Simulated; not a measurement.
# SiC (F-43m): V_C (C site 1), q = +1

One charge state (+1) of a vacancy in SiC (F-43m), run in a cell of 64 host atoms with 1 C taken out.

Calculated with an electronic-structure code; plane-wave PAW DFT, PBE; relaxation and single points of a defect supercell at fixed charge in a uniform background.

## (1) The structure

The cell holds 63 atoms: 32 Si and 31 C. Its edges and angles: a = 8.759 Å, b = 8.759 Å, c = 8.759 Å, α = 90.0°, β = 90.0°, γ = 90.0°. It derives from SiC (space group F-43m). Nearest the centre at fractional (0.375, 0.375, 0.375): Si11 at 1.90 Å, Si18 at 1.90 Å, Si33 at 1.90 Å, Si56 at 1.90 Å, C7 at 3.10 Å, C6 at 3.10 Å, C5 at 3.10 Å, C13 at 3.10 Å. The cell carries charge +1.

Coordinates:

```xyz
63
Lattice="8.7595 0.0000 0.0000 0.0000 0.0000 -8.7595 0.0000 8.7595 0.0000" Properties=species:S:1:pos:R:3 pbc="T T T"
Si    0.0000    0.0000    0.0000
Si    0.0000    2.1899   -2.1899
Si    2.1899    2.1899    0.0000
Si    2.1899    0.0000   -2.1899
C     1.0949    3.2848   -1.0949
C     1.0949    1.0949   -3.2848
C     3.2848    1.0949   -1.0949
Si    0.0000    4.3797    0.0000
Si    0.0000    6.5696   -2.1899
Si    2.1899    6.5696    0.0000
Si    2.1899    4.3797   -2.1899
C     1.0949    7.6645   -1.0949
C     1.0949    5.4747   -3.2848
C     3.2848    5.4747   -1.0949
C     3.2848    7.6645   -3.2848
Si    0.0000    0.0000   -4.3797
Si    0.0000    2.1899   -6.5696
Si    2.1899    2.1899   -4.3797
Si    2.1899    0.0000   -6.5696
C     1.0949    3.2848   -5.4747
C     1.0949    1.0949   -7.6645
C     3.2848    1.0949   -5.4747
C     3.2848    3.2848   -7.6645
Si    0.0000    4.3797   -4.3797
Si    0.0000    6.5696   -6.5696
Si    2.1899    6.5696   -4.3797
Si    2.1899    4.3797   -6.5696
C     1.0949    7.6645   -5.4747
C     1.0949    5.4747   -7.6645
C     3.2848    5.4747   -5.4747
C     3.2848    7.6645   -7.6645
Si    4.3797    0.0000    0.0000
Si    4.3797    2.1899   -2.1899
Si    6.5696    2.1899    0.0000
Si    6.5696    0.0000   -2.1899
C     5.4747    3.2848   -1.0949
C     5.4747    1.0949   -3.2848
C     7.6645    1.0949   -1.0949
C     7.6645    3.2848   -3.2848
Si    4.3797    4.3797    0.0000
Si    4.3797    6.5696   -2.1899
Si    6.5696    6.5696    0.0000
Si    6.5696    4.3797   -2.1899
C     5.4747    7.6645   -1.0949
C     5.4747    5.4747   -3.2848
C     7.6645    5.4747   -1.0949
C     7.6645    7.6645   -3.2848
Si    4.3797    0.0000   -4.3797
Si    4.3797    2.1899   -6.5696
Si    6.5696    2.1899   -4.3797
Si    6.5696    0.0000   -6.5696
C     5.4747    3.2848   -5.4747
C     5.4747    1.0949   -7.6645
C     7.6645    1.0949   -5.4747
C     7.6645    3.2848   -7.6645
Si    4.3797    4.3797   -4.3797
Si    4.3797    6.5696   -6.5696
Si    6.5696    6.5696   -4.3797
Si    6.5696    4.3797   -6.5696
C     5.4747    7.6645   -5.4747
C     5.4747    5.4747   -7.6645
C     7.6645    5.4747   -5.4747
C     7.6645    7.6645   -7.6645
```

The host's dielectric constants go in as inputs: 7.00 for the electrons alone, 10.39 with the ions, from a response run on this crystal (DFPT, PBE) at that run's own cell.

The cell's shortest repeat is 8.8 Å.

The total moment is held at 1 μB.

## (2) Relaxation, PBE

Random displacements of about 0.05 Å break the site symmetry at the start, so that the relaxation can reach a distorted minimum if there is one. Forces are taken at the zone centre alone. The cell holds 1 electron fewer than the neutral one, with a uniform background that keeps it neutral on the whole. The electron count is odd, so at least one spin is unpaired; this run locks the moment at 1 μB.

The input, qp1_M1.relax_smeared/input.yaml:

```yaml
crystal:
  lattice:
    - [4.37973038, 0.0, 0.0]
    - [0.0, 0.0, -4.37973038]
    - [0.0, 4.37973038, 0.0]
  atoms:
    - { symbol: Si, position: [0.0, 0.0, 0.0] }
    - { symbol: Si, position: [0.0, 0.5, 0.5] }
    - { symbol: Si, position: [0.5, 0.0, 0.5] }
    - { symbol: Si, position: [0.5, 0.5, 0.0] }
    - { symbol: C, position: [0.25, 0.25, 0.75] }
    - { symbol: C, position: [0.25, 0.75, 0.25] }
    - { symbol: C, position: [0.75, 0.25, 0.25] }
    - { symbol: C, position: [0.75, 0.75, 0.75] }
  supercell: [2, 2, 2]
  defects: [{ vacancy: 7 }]
total_charge: 1
basis:
  ecutwfc: 420
  xc_grid: 2
hamiltonian:
  xc: pbe
kpoints:
  mp_grid: { grid: [1, 1, 1] }
magnetization:
  spin_polarized: true
  initial_magnetization: 1
  spin_locking: { lock_magnetization: hard }
scf:
  occupations: { method: fermi_dirac, width: 0.01 }
  max_iter: 60
output:
  forces: true
  charged_corrections: { epsilon: 7.0, static_epsilon: 10.39 }
relax:
  f_tol: 0.01
  max_steps: 80
  random_displacement: { amplitude: 0.05, seed: 2103 }
checkpoint:
  write: "../qp1_M1.relax_smeared.run"
  compress: false
  write_wavefunctions: true
  write_every: 100000
```

Run with:

```bash
$ dft run input.yaml --threads 4 --pin off --max-ram 9420MiB --backend cpu --events-out ev --progress --plain --runs-dir out
```

Numbers of over 12 decimals in the logs are rounded to 6 here.

Output:

```text
[... repeated set-up lines and file paths are left out, and long positions are rounded to six places ...]
Engine: dft, aarch64-unknown-linux-gnu
Pseudopotentials: kind: paw
Pseudopotential: Si, paw, valence charge 4, recommended cutoff 420 eV (normal), Si.paw
Pseudopotential: C, paw, valence charge 4, recommended cutoff 420 eV (normal), C.paw
Functional definition: PBE
  parameter kappa = 0.804
  parameter beta = 0.066725
  exchange = pbe_x(kappa = kappa, mu = beta*pi^2/3)
  correlation = pbe_c(beta = beta)
Crystal: 63 atoms, lattice volume = 672.097 Å³
Basis set: ecut = 420 eV, 13205 PW (Γ), exchange–correlation on 120×120×120 points (8 copies of the dense FFT grid, shifted against one another)
Bands: 189, of which v1, the nominal top of the filled ones, is band 126 counted from 1 (125 counted from 0)
Symmetry: 1 space group operations
k-points: 1
Non-local potential: Si, projectors of the file, l = 0: 2, l = 1: 2, l = 2: 2
Non-local potential: C, projectors of the file, l = 0: 2, l = 1: 2, l = 2: 1
PAW form: soft (Blöchl's): semilocal exchange-correlation on the pseudo side does not see the compensation charge
PAW one-centre angular grid: Si, 110 points (default); XC on 64 Gauss nodes
PAW one-centre angular grid: C, 110 points (default); XC on 64 Gauss nodes
Initial density: superposition of atomic densities (chi_scale 0.1, normalization cell)
Starting moments: Σ|m| = 1 μB on 63 of 63 sites
Initial wavefunctions: pseudopotential atomic-orbital guess
Functional: x = pbe(κ = 0.804, μ = 0.219515), c = pbe(β = 0.066725)
SCF iter   1: F=—  HF=-28199.330993 eV  |F-HF|=—  |Δ(HF+E_count)|=         —  Δρ=7.65e-2 (↑7.54e-2 ↓7.65e-2)  dr2=2.04e2  dr2_m=9.78e-3  M=1.000 μB ∫|m|=1.002 μB  β_m=0.30  ethr=3.10e-3  ⟨swp⟩=6.0  Hψ=1730  notcnv=0  defer=32
preconditioner: auto → Resta (q_TF=auto, 2.315 Å⁻¹)  ε∞=4.2  [insulator: Δε(μ)=0.115 eV  Ē_g=12.637 eV  σ=0.010 eV  W_gap=0.99  n_scr=146 (ndim 8)  ℏωp=22.7 eV  f_vac=0.000  D(μ)=0.65/eV (n_scr^D=0)  ε∞_Penn≈4.2]
spin=Collinear: Resta preconditioning applied to the charge; magnetization (m = ρ↑ − ρ↓) channel mixes plain (no charge-response kernel on spin).
SCF iter   2: F=—  HF=-28155.972044 eV  |F-HF|=—  |Δ(HF+E_count)|=    4.34e1  Δρ=4.19e-2 (↑4.10e-2 ↓4.19e-2)  dr2=5.97e1  dr2_m=5.67e-3  M=1.000 μB ∫|m|=1.015 μB  β_m=0.47  ethr=3.10e-3  ⟨swp⟩=3.0  Hψ=708  notcnv=0  defer=115
SCF iter   3: F=—  HF=-28139.522017 eV  |F-HF|=—  |Δ(HF+E_count)|=    1.65e1  Δρ=1.15e-2 (↑1.14e-2 ↓1.15e-2)  dr2=2.56e0  dr2_m=2.83e-3  M=1.000 μB ∫|m|=1.169 μB  β_m=0.73  ethr=3.10e-3  ⟨swp⟩=3.5  Hψ=623  notcnv=0  defer=116
SCF iter   4: F=—  HF=-28139.410280 eV  |F-HF|=—  |Δ(HF+E_count)|=   1.12e-1  Δρ=3.02e-3 (↑3.02e-3 ↓2.77e-3)  dr2=8.98e-1  dr2_m=1.33e-3  M=1.000 μB ∫|m|=1.199 μB  β_m=0.62  ethr=1.02e-3  ⟨swp⟩=3.5  Hψ=552  notcnv=0  defer=110
SCF iter   5: F=—  HF=-28139.290551 eV  |F-HF|=—  |Δ(HF+E_count)|=   1.20e-1  Δρ=1.09e-3 (↑1.09e-3 ↓1.06e-3)  dr2=8.34e-2  dr2_m=2.48e-4  M=1.000 μB ∫|m|=1.208 μB  β_m=0.81  ethr=3.58e-4  ⟨swp⟩=3.5  Hψ=390  notcnv=0  defer=110
SCF iter   6: F=—  HF=-28139.288490 eV  |F-HF|=—  |Δ(HF+E_count)|=   2.06e-3  Δρ=2.76e-4 (↑2.62e-4 ↓2.76e-4)  dr2=1.84e-3  dr2_m=1.08e-5  M=1.000 μB ∫|m|=1.212 μB  β_m=0.86  ethr=3.32e-5  ⟨swp⟩=3.5  Hψ=456  notcnv=0  defer=110
SCF iter   7: F=—  HF=-28139.289236 eV  |F-HF|=—  |Δ(HF+E_count)|=   7.46e-4  Δρ=1.17e-4 (↑1.17e-4 ↓1.15e-4)  dr2=5.61e-4  dr2_m=1.18e-6  M=1.000 μB ∫|m|=1.213 μB  β_m=0.80  ethr=7.34e-7  ⟨swp⟩=2.0  Hψ=644  notcnv=0  defer=110
SCF iter   8: F=—  HF=-28139.289209 eV  |F-HF|=—  |Δ(HF+E_count)|=   2.66e-5  Δρ=1.98e-5 (↑1.98e-5 ↓1.89e-5)  dr2=8.47e-6  dr2_m=4.49e-8  M=1.000 μB ∫|m|=1.213 μB  β_m=0.86  ethr=2.24e-7  ⟨swp⟩=2.0  Hψ=493  notcnv=0  defer=110
SCF iter   9: F=—  HF=-28139.289212 eV  |F-HF|=—  |Δ(HF+E_count)|=   2.17e-6  Δρ=7.74e-6 (↑7.74e-6 ↓7.39e-6)  dr2=2.52e-6  dr2_m=8.24e-9  M=1.000 μB ∫|m|=1.213 μB  β_m=0.77  ethr=9.96e-10  ⟨swp⟩=4.0  Hψ=1039  notcnv=0
SCF iter  10: F=-28139.289211 eV  HF=-28139.289211 eV  |F-HF|=6.27e-8  |Δ(HF+E_count)|=   3.74e-7  Δρ=1.61e-6 (↑1.61e-6 ↓1.49e-6)  dr2=1.15e-7  dr2_m=1.55e-9  M=1.000 μB ∫|m|=1.213 μB  ethr=9.96e-10  ⟨swp⟩=3.0  Hψ=874  notcnv=0
SCF 1 converged in 10 iterations: F = -28139.289211 eV  dr2 = 1.15e-7
  greatest PAW one-centre occupation: 0.657 electrons in one spin orbital (limit 2), on the C atom at site 5 (counted from 0), in its partial waves of l = 0
relax step   1: F+E_penalty+E_count = -28139.28921112 eV  Δ(F+E_penalty+E_count) = +0.000e0 eV  max|allowed force component| = 1.850e0 eV/Å  Δτ_max = 0.0000 Å  (10 SCF iters, dr2 threshold 2.50e-6 eV, accepted)
[... the SCF cycles and remarks between the steps are left out from here to the last step ...]
relax step   2: F+E_penalty+E_count = -28141.12886613 eV  Δ(F+E_penalty+E_count) = -1.840e0 eV  max|allowed force component| = 1.144e0 eV/Å  Δτ_max = 0.1618 Å  (6 SCF iters, dr2 threshold 1.00e-4 eV, accepted)
relax step   3: F+E_penalty+E_count = -28141.79735102 eV  Δ(F+E_penalty+E_count) = -6.685e-1 eV  max|allowed force component| = 1.445e-1 eV/Å  Δτ_max = 0.0529 Å  (6 SCF iters, dr2 threshold 8.18e-5 eV, accepted)
relax step   4: F+E_penalty+E_count = -28141.67557252 eV  Δ(F+E_penalty+E_count) = +1.218e-1 eV  max|allowed force component| = 5.672e-1 eV/Å  Δτ_max = 0.0255 Å  (7 SCF iters, dr2 threshold 1.31e-6 eV, rejected (line search))
relax step   5: F+E_penalty+E_count = -28141.80748971 eV  Δ(F+E_penalty+E_count) = -1.014e-2 eV  max|allowed force component| = 3.974e-2 eV/Å  Δτ_max = 0.0124 Å  (8 SCF iters, accepted)
relax step   6: F+E_penalty+E_count = -28141.73793610 eV  Δ(F+E_penalty+E_count) = +6.955e-2 eV  max|allowed force component| = 3.689e-1 eV/Å  Δτ_max = 0.0159 Å  (8 SCF iters, rejected (line search))
relax step   7: F+E_penalty+E_count = -28141.80823186 eV  Δ(F+E_penalty+E_count) = -7.422e-4 eV  max|allowed force component| = 1.796e-2 eV/Å  Δτ_max = 0.0058 Å  (8 SCF iters, accepted)
SCF iter   1: F=—  HF=-28141.808500 eV  |F-HF|=—  |Δ(HF+E_count)|=         —  Δρ=5.67e-5 (↑5.67e-5 ↓5.63e-5)  dr2=7.42e-5  dr2_m=1.00e-6  M=1.000 μB ∫|m|=1.209 μB  β_m=0.30  ethr=7.22e-7  ⟨swp⟩=5.0  Hψ=884  notcnv=0  defer=110
SCF iter   2: F=—  HF=-28141.808368 eV  |F-HF|=—  |Δ(HF+E_count)|=   1.32e-4  Δρ=4.05e-5 (↑4.05e-5 ↓3.90e-5)  dr2=3.41e-5  dr2_m=7.11e-7  M=1.000 μB ∫|m|=1.209 μB  β_m=0.62  ethr=2.96e-8  ⟨swp⟩=1.0  Hψ=436  notcnv=0  defer=110
SCF iter   3: F=—  HF=-28141.808365 eV  |F-HF|=—  |Δ(HF+E_count)|=   3.11e-6  Δρ=9.29e-6 (↑9.29e-6 ↓6.33e-6)  dr2=1.28e-6  dr2_m=1.15e-7  M=1.000 μB ∫|m|=1.209 μB  β_m=0.70  ethr=1.36e-8  ⟨swp⟩=2.0  Hψ=482  notcnv=0  defer=110
SCF iter   4: F=—  HF=-28141.808366 eV  |F-HF|=—  |Δ(HF+E_count)|=   5.73e-7  Δρ=4.01e-6 (↑4.01e-6 ↓1.75e-6)  dr2=2.49e-7  dr2_m=2.38e-8  M=1.000 μB ∫|m|=1.209 μB  β_m=0.85  ethr=5.12e-10  ⟨swp⟩=2.0  Hψ=494  notcnv=0  defer=110
iter 5 did not close the SCF: its close was put off for a magnetic moment that had not settled (scf_convergence_deferred on its scf_iter line)
SCF iter   5: F=-28141.808366 eV  HF=-28141.808366 eV  |F-HF|=2.84e-9  |Δ(HF+E_count)|=   1.15e-7  Δρ=8.21e-7 (↑8.21e-7 ↓6.34e-7)  dr2=1.58e-8  dr2_m=5.17e-10  M=1.000 μB ∫|m|=1.209 μB  β_m=0.92  ethr=3.98e-11  ⟨swp⟩=4.0  Hψ=980  notcnv=0
SCF iter   6: F=-28141.808366 eV  HF=-28141.808366 eV  |F-HF|=1.68e-9  |Δ(HF+E_count)|=   2.72e-9  Δρ=2.83e-7 (↑2.76e-7 ↓2.83e-7)  dr2=2.82e-9  dr2_m=1.05e-11  M=1.000 μB ∫|m|=1.209 μB  ethr=6.31e-12  ⟨swp⟩=1.0  Hψ=905  notcnv=0
SCF 8 converged in 6 iterations: F = -28141.808366 eV  dr2 = 2.82e-9
relax step   8: F+E_penalty+E_count = -28141.80836569 eV  Δ(F+E_penalty+E_count) = -1.338e-4 eV  max|allowed force component| = 3.923e-3 eV/Å  Δτ_max = 0.0034 Å  (6 SCF iters, accepted)
NSCF: frozen V_eff on 1 k-points
the band table was solved once a step of the walk had ended and its energy, with any forces and stress, was formed, with the checks that follow a solve (2053 applications of the Hamiltonian). They found nothing against the state; [...]
SCF converged after 6 iterations
Stability checked in part: among states of this total moment the steps that led to this state did not find it unstable. No probe was made; neither looks for a lower state of another moment (fixed_total_moment; see scf.lower_state_search)
Magnetization: 1.0000 μB (126.0000 up, 125.0000 down)
Absolute magnetization: 1.2121 μB (∫|ρ↑−ρ↓|, with the PAW one-centre terms)
Spin contamination: 0.0019 ħ² per cell (⟨S²⟩ above its minimum at these occupations)
Per-site moments (μB) at R_I (Å): [(0.00319087, 0.779065), (0.00326275, 0.777467), (0.00314752, 0.777213), [... 60 left out ...]
Free energy (F): -28141.808366 eV
Harris-Foulkes:  -28141.808366 eV  (|F-HF|=1.68e-9)
Internal energy: -28141.808327 eV  (E = F + TS)
E sigma→0 (E₀):  -28141.808346 eV
Entropy (-TS):   -0.000039 eV (-0.001 meV/atom)
Fermi energy:    10.564602 (↑ 10.564636, ↓ 9.858943) eV
--- Per-component energies (eV) ---
  E_band       = 839.914173
  E_kinetic    = 4214.864676
  E_local      = -3503.708187  (includes V_loc(G=0)·N_el)
  E_nonlocal   = 1618.693023
  E_hartree    = 1103.262936
  E_xc         = -3304.854557
  E_vxc        = -3410.285631  (∫ρ·V_xc dr)
  E_paw        = -19485.261607  (= ΣΔE_a)
  E_vpaw       = -286.175786  (= ΣTr[D̂ρ^β])
  E_aug_tail   = 0.000368  (compensation charges beyond the density's cutoff)
  E_ewald      = -8784.804979
  E_smearing   = -0.000039  (= −TS)
  E_closure    = 0.000000  (closes the sum)
  E_deformation_potential = 17.623003  (in the stress; not in F)
  Σ components = -28141.808366   (vs F -28141.808366, Δ=0.00e0)
--- Forces (eV/Å), atoms counted from 1 ---
  atom   1  Si     0.00081942     0.00052971     0.00183592
  atom   2  Si     0.00067951     0.00020375     0.00030583
  [... 2 atoms left out ...]
  atom   5  C     -0.00111637    -0.00135756    -0.00097406
  atom   6  C     -0.00007817     0.00076107     0.00080108
  [... 4 atoms left out ...]
  atom  11  Si    -0.00063891     0.00100803    -0.00024204
  [... 1 atom left out ...]
  atom  13  C      0.00077841    -0.00077017     0.00101404
  atom  14  C     -0.00052163     0.00070185    -0.00004853
  [... 3 atoms left out ...]
  atom  18  Si     0.00106848     0.00032394    -0.00064625
  [... 3 atoms left out ...]
  atom  22  C     -0.00180386    -0.00024377     0.00131058
  [... 7 atoms left out ...]
  atom  30  C      0.00014669     0.00074005    -0.00226988
  [... 2 atoms left out ...]
  atom  33  Si     0.00332657    -0.00258131     0.00271065
  [... 22 atoms left out ...]
  atom  56  Si    -0.00249729    -0.00134528     0.00139381
  [... 7 atoms left out ...]
  max |Σ_I F_I| component: 1.94e-5 eV/Å
--- Charged-cell corrections in eV (Makov–Payne, q = +1.000 e, ε = 10.390) ---
  F (periodic)     = -28141.808366  (uncorrected; the corrections below are reported, never added to it)
  E_corr1          = +0.224457  (monopole, q²α_M/2εL)
  F Makov-Payne    = -28141.583908  (F + E_corr1; no measured alignment; for a localised charge, not one spread in a band: unchecked)
  no potential alignment in this run, which stands beside a crystal: run the host's input off dft write-host-input, and read the two finished runs by dft place-levels (neither reads a slab, a wire or a sheet, whose cell leaves a vacuum)
--- Band table (eV) ---
  k-point 0 ↑: bands = ["-6.0753", "-4.5995", "-4.5605", "-4.5439", [... 181 left out ...] "17.7784", "17.7787", "17.7987", "17.9441"]
  k-point 0 ↓: bands = ["-6.0522", "-4.5744", "-4.5320", "-4.5318", [... 181 left out ...] "17.8162", "17.8306", "17.8430", "18.0216"]
--- Relaxed structure (8 steps of the walk, 6 accepted, 0 SCFs on fresh bases) ---
  F+E_penalty+E_count = -28141.80836569 eV   max|allowed force component| = 3.923e-3 eV/Å
  atoms:
    - { symbol: Si, position: [-0.000753, 0.000432, -0.001030] }
    - { symbol: Si, position: [-0.001978, 0.249585, 0.250636] }
    [... 2 atoms left out ...]
    - { symbol: C, position: [0.125746, 0.125376, 0.373632] }
    - { symbol: C, position: [0.125443, 0.373703, 0.125155] }
    [... 4 atoms left out ...]
    - { symbol: Si, position: [0.241477, 0.240962, 0.508563] }
    [... 1 atom left out ...]
    - { symbol: C, position: [0.125447, 0.376628, 0.624598] }
    - { symbol: C, position: [0.376416, 0.125385, 0.624298] }
    [... 3 atoms left out ...]
    - { symbol: Si, position: [0.241463, 0.509362, 0.241176] }
    [... 3 atoms left out ...]
    - { symbol: C, position: [0.376421, 0.624945, 0.125455] }
    [... 7 atoms left out ...]
    - { symbol: C, position: [0.373911, 0.624928, 0.624302] }
    [... 2 atoms left out ...]
    - { symbol: Si, position: [0.508801, 0.241008, 0.241232] }
    [... 22 atoms left out ...]
    - { symbol: Si, position: [0.508895, 0.509394, 0.508606] }
    [... 7 atoms left out ...]
```

Elapsed: 37 s, on 4 threads of Arm Neoverse V2, shared host; peak memory 1 GiB; 2.4 min of CPU time.

Step by step:

```
step  energy less that of the first step (eV)  largest force component (eV/Å)
   1                                   0.0000                          1.8496
   2                                  -1.8397                          1.1440
   3                                  -2.5081                          0.1445
   4                                  -2.3864                          0.5672
   5                                  -2.5183                          0.0397
   6                                  -2.4487                          0.3689
   7                                  -2.5190                          0.0180
   8                                  -2.5192                          0.0039
```

Relaxation steps 4, 6 were tried and not accepted.

The atoms that moved most (Å, from the sites as typed, ahead of the random displacement, the mean shift of all atoms taken out):

```
atom      dx      dy      dz  length
Si56   0.076   0.076  -0.081   0.135
Si18  -0.076  -0.076  -0.081   0.135
Si11  -0.076   0.076   0.081   0.134
Si33   0.076  -0.076   0.080   0.134
Si58   0.014   0.014  -0.022   0.030
 Si9  -0.014   0.014   0.022   0.030
Si16  -0.014  -0.014  -0.022   0.029
Si35   0.014  -0.014   0.022   0.029
```

The largest force component ends at 0.0039 eV/Å, within the tolerance of 0.01 eV/Å. The energy fell by 2.52 eV, counted from the randomly displaced start.

Neighbours of the ideal centre at the end:

```
atom  distance (Å)
Si11         2.029
Si33         2.031
Si18         2.032
Si56         2.032
  C5         3.090
 C14         3.090
 C13         3.092
  C7         3.092
 C20         3.092
 C36         3.092
 C30         3.092
  C6         3.093
 C45         3.094
 C22         3.094
 C52         3.094
 C37         3.095
```

(Continued in part 2 of 2.)

[Logs are printed without paths, hosts, clocks, repeated set-up lines and the standing remarks that a program may print on its own settings, such as how far it seeks lower states.]

[Hosts, paths, dates, database ids (printed as entryN), source tags and the programs' standing remarks are cut or masked in the printed files.]

[A defect's name tells the site on which it was built; relaxed atoms can leave that site.]

[For some hosts the program warned that the k-mesh of the response run may be too coarse for force constants and the static dielectric constant; such warnings are not shown here.]
